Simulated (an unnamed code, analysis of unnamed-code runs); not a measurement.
# V_O (F centre) in Li2O (Fm-3m), charge +1

Aim: the structure, spin and electronic states of V_O (F centre) in Li2O (Fm-3m) with charge +1. The model is a cell of 96 host atoms with 1 O taken out.

Calculated with the unnamed code; plane-wave PAW DFT, PBE; relaxation and single points of a defect supercell at fixed charge in a uniform background.

## 1. The starting structure

The cell holds 95 atoms: 64 Li and 31 O. Its edges and angles: a = 9.251 Å, b = 9.251 Å, c = 9.251 Å, α = 90.0°, β = 90.0°, γ = 90.0°. It derives from Li2O (space group Fm-3m). Nearest the centre at fractional (0.500, 0.500, 0.500): Li4 at 2.00 Å, Li20 at 2.00 Å, Li62 at 2.00 Å, Li39 at 2.00 Å, Li31 at 2.00 Å, Li54 at 2.00 Å, Li89 at 2.00 Å, Li73 at 2.00 Å. The cell carries charge +1.

Screening for the image-charge correction: ε∞ = 2.92, ε0 = 7.83, from a response run on this crystal (DFPT, PBE) at that run's own cell.

The cell's shortest repeat is 9.3 Å.

The run is spin-polarised, with the moment locked to 1 μB.

## 2. Relaxing the atoms, PBE

Random displacements of about 0.05 Å break the site symmetry at the start, so that the relaxation can reach a distorted minimum if there is one. Forces are taken at the zone centre alone. The cell holds 1 electron fewer than the neutral one, with a uniform background that keeps it neutral on the whole. The electron count is odd, so at least one spin is unpaired; this run locks the moment at 1 μB.

qp1_M1.relax_smeared/input.yaml

```yaml
crystal:
  lattice:
    - [4.62573434, 0.0, 0.0]
    - [0.0, 4.62573434, 0.0]
    - [0.0, 0.0, 4.62573434]
  atoms:
    - { symbol: Li, position: [0.25, 0.25, 0.75] }
    - { symbol: Li, position: [0.25, 0.75, 0.25] }
    - { symbol: Li, position: [0.75, 0.25, 0.25] }
    - { symbol: Li, position: [0.75, 0.75, 0.75] }
    - { symbol: Li, position: [0.25, 0.25, 0.25] }
    - { symbol: Li, position: [0.25, 0.75, 0.75] }
    - { symbol: Li, position: [0.75, 0.25, 0.75] }
    - { symbol: Li, position: [0.75, 0.75, 0.25] }
    - { symbol: O, position: [0.0, 0.0, 0.0] }
    - { symbol: O, position: [0.0, 0.5, 0.5] }
    - { symbol: O, position: [0.5, 0.0, 0.5] }
    - { symbol: O, position: [0.5, 0.5, 0.0] }
  supercell: [2, 2, 2]
  defects: [{ vacancy: 92 }]
total_charge: 1
basis:
  ecutwfc: 420
  xc_grid: 2
hamiltonian:
  xc: pbe
kpoints:
  mp_grid: { grid: [1, 1, 1] }
magnetization:
  spin_polarized: true
  initial_magnetization: 1
  spin_locking: { lock_magnetization: hard }
scf:
  occupations: { method: fermi_dirac, width: 0.01 }
  max_iter: 100
output:
  forces: true
  charged_corrections: { epsilon: 2.92, static_epsilon: 7.83 }
relax:
  f_tol: 0.01
  max_steps: 80
  random_displacement: { amplitude: 0.05, seed: 7 }
checkpoint:
  write: "../qp1_M1.relax_smeared.run"
  compress: false
  write_wavefunctions: true
  write_every: 100000
```

On the command line:

```sh
$ dft run input.yaml --threads 4 --pin off --max-ram 14131MiB --backend cpu --events-out ev --progress --plain --runs-dir out
```

Numbers of over 12 decimals in the logs are rounded to 6 here.

What it wrote:

```text
[... repeated set-up lines and file paths are left out, and long positions are rounded to six places ...]
Engine: dft, aarch64-unknown-linux-gnu
Pseudopotentials: kind: paw
Pseudopotential: Li, paw, valence charge 3, recommended cutoff 420 eV (normal), Li.paw
Pseudopotential: O, paw, valence charge 6, recommended cutoff 420 eV (normal), O.paw
Functional definition: PBE
  parameter kappa = 0.804
  parameter beta = 0.066725
  exchange = pbe_x(kappa = kappa, mu = beta*pi^2/3)
  correlation = pbe_c(beta = beta)
Crystal: 95 atoms, lattice volume = 791.830 Å³
Basis set: ecut = 420 eV, 15515 PW (Γ), exchange–correlation on 128×128×128 points (8 copies of the dense FFT grid, shifted against one another)
Bands: 284, of which v1, the nominal top of the filled ones, is band 189 counted from 1 (188 counted from 0)
Symmetry: 1 space group operations
k-points: 1
Non-local potential: Li, projectors of the file, l = 0: 3, l = 1: 2, l = 2: 1
Non-local potential: O, projectors of the file, l = 0: 2, l = 1: 2, l = 2: 1
PAW form: soft (Blöchl's): semilocal exchange-correlation on the pseudo side does not see the compensation charge
PAW one-centre angular grid: Li, 110 points (default); XC on 64 Gauss nodes
PAW one-centre angular grid: O, 110 points (default); XC on 64 Gauss nodes
Initial density: superposition of atomic densities (chi_scale 0.1, normalization cell, long waves kept (reshape's long-wave potential 0.42 eV rms))
Starting moments: Σ|m| = 1 μB on 95 of 95 sites
Initial wavefunctions: pseudopotential atomic-orbital guess
Functional: x = pbe(κ = 0.804, μ = 0.219515), c = pbe(β = 0.066725)
SCF iter   1: F=—  HF=-30789.088324 eV  |F-HF|=—  |Δ(HF+E_count)|=         —  Δρ=2.50e-2 (↑2.27e-2 ↓2.50e-2)  dr2=1.37e1  dr2_m=6.97e-2  M=1.000 μB ∫|m|=1.015 μB  β_m=0.30  ethr=3.10e-3  ⟨swp⟩=5.0  Hψ=2210  notcnv=0  defer=118
preconditioner: auto → Resta (q_TF=auto, 2.411 Å⁻¹)  ε∞=3.0  [insulator: Δε(μ)=1.122 eV  Ē_g=14.852 eV  σ=0.010 eV  W_gap=1.00  n_scr=178 (ndim 8)  ℏωp=20.8 eV  f_vac=0.000  D(μ)=0.00/eV (n_scr^D=0)  ε∞_Penn≈3.0]
spin=Collinear: Resta preconditioning applied to the charge; magnetization (m = ρ↑ − ρ↓) channel mixes plain (no charge-response kernel on spin).
SCF iter   2: F=—  HF=-30787.500081 eV  |F-HF|=—  |Δ(HF+E_count)|=    1.59e0  Δρ=1.88e-2 (↑1.73e-2 ↓1.88e-2)  dr2=7.95e0  dr2_m=3.82e-2  M=1.000 μB ∫|m|=1.017 μB  β_m=0.65  ethr=3.10e-3  ⟨swp⟩=2.0  Hψ=665  notcnv=0  defer=168
SCF iter   3: F=—  HF=-30787.818885 eV  |F-HF|=—  |Δ(HF+E_count)|=   3.19e-1  Δρ=2.46e-3 (↑2.46e-3 ↓2.46e-3)  dr2=1.98e-1  dr2_m=1.81e-4  M=1.000 μB ∫|m|=1.040 μB  β_m=0.64  ethr=2.11e-3  ⟨swp⟩=2.5  Hψ=587  notcnv=0  defer=176
SCF iter   4: F=—  HF=-30787.861135 eV  |F-HF|=—  |Δ(HF+E_count)|=   4.23e-2  Δρ=1.30e-3 (↑1.24e-3 ↓1.30e-3)  dr2=3.67e-2  dr2_m=1.03e-4  M=1.000 μB ∫|m|=1.039 μB  β_m=0.72  ethr=5.24e-5  ⟨swp⟩=2.0  Hψ=773  notcnv=0  defer=176
SCF iter   5: F=—  HF=-30787.886315 eV  |F-HF|=—  |Δ(HF+E_count)|=   2.52e-2  Δρ=4.59e-4 (↑4.51e-4 ↓4.59e-4)  dr2=4.65e-3  dr2_m=7.60e-6  M=1.000 μB ∫|m|=1.038 μB  β_m=0.72  ethr=9.73e-6  ⟨swp⟩=3.0  Hψ=653  notcnv=0  defer=176
SCF iter   6: F=—  HF=-30787.890030 eV  |F-HF|=—  |Δ(HF+E_count)|=   3.71e-3  Δρ=2.00e-4 (↑2.00e-4 ↓1.99e-4)  dr2=8.84e-4  dr2_m=2.19e-7  M=1.000 μB ∫|m|=1.037 μB  β_m=0.65  ethr=1.23e-6  ⟨swp⟩=2.0  Hψ=650  notcnv=0  defer=176
SCF iter   7: F=—  HF=-30787.891280 eV  |F-HF|=—  |Δ(HF+E_count)|=   1.25e-3  Δρ=3.76e-5 (↑3.71e-5 ↓3.76e-5)  dr2=3.68e-5  dr2_m=1.02e-7  M=1.000 μB ∫|m|=1.037 μB  β_m=0.79  ethr=2.34e-7  ⟨swp⟩=2.0  Hψ=722  notcnv=0  defer=176
SCF iter   8: F=—  HF=-30787.891377 eV  |F-HF|=—  |Δ(HF+E_count)|=   9.77e-5  Δρ=1.58e-5 (↑1.56e-5 ↓1.58e-5)  dr2=6.76e-6  dr2_m=6.68e-9  M=1.000 μB ∫|m|=1.037 μB  β_m=0.74  ethr=9.75e-9  ⟨swp⟩=2.0  Hψ=634  notcnv=0  defer=176
SCF iter   9: F=-30787.891381 eV  HF=-30787.891381 eV  |F-HF|=7.92e-8  |Δ(HF+E_count)|=   4.09e-6  Δρ=6.21e-6 (↑6.11e-6 ↓6.21e-6)  dr2=9.43e-7  dr2_m=1.94e-9  M=1.000 μB ∫|m|=1.037 μB  ethr=6.63e-10  ⟨swp⟩=3.0  Hψ=1198  notcnv=0
SCF 1 converged in 9 iterations: F = -30787.891381 eV  dr2 = 9.43e-7
  greatest PAW one-centre occupation: 1.000 electrons in one spin orbital (limit 2), on the Li atom at site 6 (counted from 0), in its partial waves of l = 0
relax step   1: F+E_penalty+E_count = -30787.89138131 eV  Δ(F+E_penalty+E_count) = +0.000e0 eV  max|allowed force component| = 1.006e0 eV/Å  Δτ_max = 0.0000 Å  (9 SCF iters, dr2 threshold 2.50e-6 eV, accepted)
[... the SCF cycles and remarks between the steps are left out from here to the last step ...]
relax step   2: F+E_penalty+E_count = -30789.09195827 eV  Δ(F+E_penalty+E_count) = -1.201e0 eV  max|allowed force component| = 4.783e-1 eV/Å  Δτ_max = 0.1285 Å  (7 SCF iters, dr2 threshold 6.33e-5 eV, accepted)
relax step   3: F+E_penalty+E_count = -30789.47237011 eV  Δ(F+E_penalty+E_count) = -3.804e-1 eV  max|allowed force component| = 3.004e-2 eV/Å  Δτ_max = 0.0858 Å  (7 SCF iters, dr2 threshold 1.43e-5 eV, accepted)
SCF iter   1: F=—  HF=-30789.472817 eV  |F-HF|=—  |Δ(HF+E_count)|=         —  Δρ=2.32e-4 (↑2.09e-4 ↓2.32e-4)  dr2=8.19e-4  dr2_m=3.45e-6  M=1.000 μB ∫|m|=1.028 μB  β_m=0.30  ethr=4.21e-6  ⟨swp⟩=5.5  Hψ=1385  notcnv=0  defer=180
SCF iter   2: F=—  HF=-30789.472880 eV  |F-HF|=—  |Δ(HF+E_count)|=   6.30e-5  Δρ=1.65e-4 (↑1.47e-4 ↓1.65e-4)  dr2=4.04e-4  dr2_m=1.79e-6  M=1.000 μB ∫|m|=1.028 μB  β_m=0.63  ethr=2.17e-7  ⟨swp⟩=1.0  Hψ=654  notcnv=0  defer=180
SCF iter   3: F=—  HF=-30789.472980 eV  |F-HF|=—  |Δ(HF+E_count)|=   9.95e-5  Δρ=4.56e-5 (↑4.34e-5 ↓4.56e-5)  dr2=5.42e-5  dr2_m=3.42e-8  M=1.000 μB ∫|m|=1.028 μB  β_m=0.56  ethr=1.07e-7  ⟨swp⟩=2.0  Hψ=669  notcnv=0  defer=180
SCF iter   4: F=—  HF=-30789.474057 eV  |F-HF|=—  |Δ(HF+E_count)|=   1.08e-3  Δρ=8.13e-6 (↑7.97e-6 ↓8.13e-6)  dr2=1.34e-6  dr2_m=1.29e-8  M=1.000 μB ∫|m|=1.028 μB  β_m=0.78  ethr=1.44e-8  ⟨swp⟩=2.0  Hψ=636  notcnv=0  defer=180
SCF iter   5: F=—  HF=-30789.474058 eV  |F-HF|=—  |Δ(HF+E_count)|=   5.20e-7  Δρ=3.00e-6 (↑3.00e-6 ↓2.99e-6)  dr2=2.31e-7  dr2_m=5.54e-10  M=1.000 μB ∫|m|=1.028 μB  β_m=0.69  ethr=3.56e-10  ⟨swp⟩=2.0  Hψ=698  notcnv=0  defer=180
SCF iter   6: F=-30789.474057 eV  HF=-30789.474057 eV  |F-HF|=2.64e-8  |Δ(HF+E_count)|=   1.52e-8  Δρ=1.37e-6 (↑1.36e-6 ↓1.37e-6)  dr2=4.59e-8  dr2_m=1.46e-10  M=1.000 μB ∫|m|=1.028 μB  ethr=2.65e-11  ⟨swp⟩=3.0  Hψ=1202  notcnv=0
SCF 4 converged in 6 iterations: F = -30789.474057 eV  dr2 = 4.59e-8
relax step   4: F+E_penalty+E_count = -30789.47405747 eV  Δ(F+E_penalty+E_count) = -1.687e-3 eV  max|allowed force component| = 8.407e-4 eV/Å  Δτ_max = 0.0088 Å  (6 SCF iters, accepted)
NSCF: frozen V_eff on 1 k-points
the search or the solves at the SCF's close may have found levels that the self-consistency loop had missed (the run counts none). By its estimate they hold under 1e-12 electrons; where the run keeps them, the occupations were computed again with them
the band table was solved once a step of the walk had ended and its energy, with any forces and stress, was formed, with the checks that follow a solve (2506 applications of the Hamiltonian). They found nothing against the state; [...]
SCF converged after 6 iterations
Stability checked in part: among states of this total moment the steps that led to this state did not find it unstable. No probe was made; neither looks for a lower state of another moment (fixed_total_moment; see scf.lower_state_search)
Magnetization: 1.0000 μB (189.0000 up, 188.0000 down)
Absolute magnetization: 1.0281 μB (∫|ρ↑−ρ↓|, with the PAW one-centre terms)
Spin contamination: 0.0021 ħ² per cell (⟨S²⟩ above its minimum at these occupations)
Per-site moments (μB) at R_I (Å): [(0.000308037, 0.825370), (0.000308168, 0.825332), (0.000307881, 0.825338), [... 92 left out ...]
Free energy (F): -30789.474057 eV
Harris-Foulkes:  -30789.474057 eV  (|F-HF|=2.64e-8)
Internal energy: -30789.474057 eV  (E = F + TS)
E sigma→0 (E₀):  -30789.474057 eV
Fermi energy:    5.187888 (↑ 6.154085, ↓ 4.358353) eV
--- Per-component energies (eV) ---
  E_band       = -5578.233470
  E_kinetic    = 6939.090553
  E_local      = -18412.400233  (includes V_loc(G=0)·N_el)
  E_nonlocal   = -627.639419
  E_hartree    = 6165.010876
  E_xc         = -3038.879549
  E_vxc        = -3889.057235  (∫ρ·V_xc dr)
  E_paw        = -6248.314155  (= ΣΔE_a)
  E_vpaw       = -1918.342510  (= ΣTr[D̂ρ^β])
  E_aug_tail   = 0.080446  (compensation charges beyond the density's cutoff)
  E_ewald      = -15566.422576
  E_smearing   = -0.000000  (= −TS)
  E_closure    = -0.000000  (closes the sum)
  E_deformation_potential = 17.126400  (in the stress; not in F)
  Σ components = -30789.474057   (vs F -30789.474057, Δ=0.00e0)
--- Forces (eV/Å), atoms counted from 1 ---
  atom   1  Li    -0.00020566    -0.00009559     0.00013238
  atom   2  Li    -0.00019294    -0.00023090    -0.00028341
  [... 1 atom left out ...]
  atom   4  Li     0.00071237     0.00027424     0.00055032
  [... 15 atoms left out ...]
  atom  20  Li     0.00044509     0.00020978    -0.00029283
  [... 10 atoms left out ...]
  atom  31  Li     0.00076839    -0.00084103     0.00079123
  [... 7 atoms left out ...]
  atom  39  Li     0.00031194    -0.00042858     0.00000585
  [... 7 atoms left out ...]
  atom  47  O      0.00011183     0.00007501    -0.00018173
  [... 6 atoms left out ...]
  atom  54  Li    -0.00068273     0.00055410     0.00071271
  [... 3 atoms left out ...]
  atom  58  O      0.00001252    -0.00028898    -0.00060572
  [... 3 atoms left out ...]
  atom  62  Li    -0.00062881     0.00058777    -0.00083788
  [... 10 atoms left out ...]
  atom  73  Li    -0.00024729    -0.00059747    -0.00015738
  [... 15 atoms left out ...]
  atom  89  Li    -0.00037948    -0.00039602    -0.00069192
  [... 6 atoms left out ...]
  max |Σ_I F_I| component: 2.93e-5 eV/Å
--- Charged-cell corrections in eV (Makov–Payne, q = +1.000 e, ε = 7.830) ---
  F (periodic)     = -30789.474057  (uncorrected; the corrections below are reported, never added to it)
  E_corr1          = +0.282003  (monopole, q²α_M/2εL)
  F Makov-Payne    = -30789.192054  (F + E_corr1; no measured alignment; for a localised charge, not one spread in a band: unchecked)
  no potential alignment in this run, which stands beside a crystal: run the host's input off dft write-host-input, and read the two finished runs by dft place-levels (neither reads a slab, a wire or a sheet, whose cell leaves a vacuum)
--- Band table (eV) ---
  k-point 0 ↑: bands = ["-40.3015", "-40.2703", "-40.2700", "-40.2698", [... 276 left out ...] "16.2300", "16.2432", "16.2432", "16.2636"]
  k-point 0 ↓: bands = ["-40.2778", "-40.2463", "-40.2460", "-40.2458", [... 276 left out ...] "16.2344", "16.2403", "16.2403", "16.2697"]
--- Relaxed structure (4 steps of the walk, 4 accepted, 0 SCFs on fresh bases) ---
  F+E_penalty+E_count = -30789.47405747 eV   max|allowed force component| = 8.407e-4 eV/Å
  atoms:
    - { symbol: Li, position: [0.125062, 0.124362, 0.374653] }
    - { symbol: Li, position: [0.125067, 0.374421, 0.124603] }
    [... 1 atom left out ...]
    - { symbol: Li, position: [0.364470, 0.363779, 0.364010] }
    [... 15 atoms left out ...]
    - { symbol: Li, position: [0.364488, 0.363773, 0.635905] }
    [... 10 atoms left out ...]
    - { symbol: Li, position: [0.364442, 0.635690, 0.363978] }
    [... 7 atoms left out ...]
    - { symbol: Li, position: [0.364483, 0.635665, 0.635880] }
    [... 7 atoms left out ...]
    - { symbol: O, position: [0.251498, 0.499718, 0.748888] }
    [... 6 atoms left out ...]
    - { symbol: Li, position: [0.636379, 0.363750, 0.364013] }
    [... 3 atoms left out ...]
    - { symbol: O, position: [0.500417, 0.250792, 0.251050] }
    [... 3 atoms left out ...]
    - { symbol: Li, position: [0.636390, 0.363749, 0.635929] }
    [... 10 atoms left out ...]
    - { symbol: Li, position: [0.636344, 0.635650, 0.364054] }
    [... 15 atoms left out ...]
    - { symbol: Li, position: [0.636380, 0.635658, 0.635946] }
    [... 6 atoms left out ...]
```

Wall time 44 s (4 threads of Arm Neoverse V1, shared host); peak memory 1.5 GiB.

Relaxation path:

```tsv
step	energy less that of the first step (eV)	largest force component (eV/Å)
1	0.0000	1.0062
2	-1.2006	0.4783
3	-1.5810	0.0300
4	-1.5827	0.0008
```

The atoms that moved most (Å, from the sites as typed, ahead of the random displacement, the mean shift of all atoms taken out):

```tsv
atom	dx	dy	dz	length
Li31	-0.102	0.102	-0.102	0.176
Li62	0.102	-0.101	0.101	0.176
Li54	0.101	-0.101	-0.101	0.176
Li89	0.101	0.101	0.102	0.176
Li4	-0.101	-0.101	-0.101	0.175
Li20	-0.101	-0.101	0.101	0.175
Li39	-0.101	0.101	0.101	0.175
Li73	0.101	0.101	-0.101	0.175
```

The largest force component ends at 0.0008 eV/Å, within the tolerance of 0.01 eV/Å. The energy fell by 1.58 eV, counted from the randomly displaced start.

Neighbours of the ideal centre at the end:

```tsv
atom	distance (Å)
Li39	2.174
Li31	2.175
Li20	2.177
Li4	2.178
Li73	2.179
Li89	2.179
Li62	2.182
Li54	2.183
```

(Part 1 of 2 ends here.)

[Logs are printed without paths, hosts, clocks, repeated set-up lines and the standing remarks that a program may print on its own settings, such as how far it seeks lower states.]

[Hosts, paths, dates, database ids (printed as entryN), source tags and the programs' standing remarks are cut or masked in the printed files.]

[A defect's name tells the site on which it was built; relaxed atoms can leave that site.]

[For some hosts the program warned that the k-mesh of the response run may be too coarse for force constants and the static dielectric constant; such warnings are not shown here.]
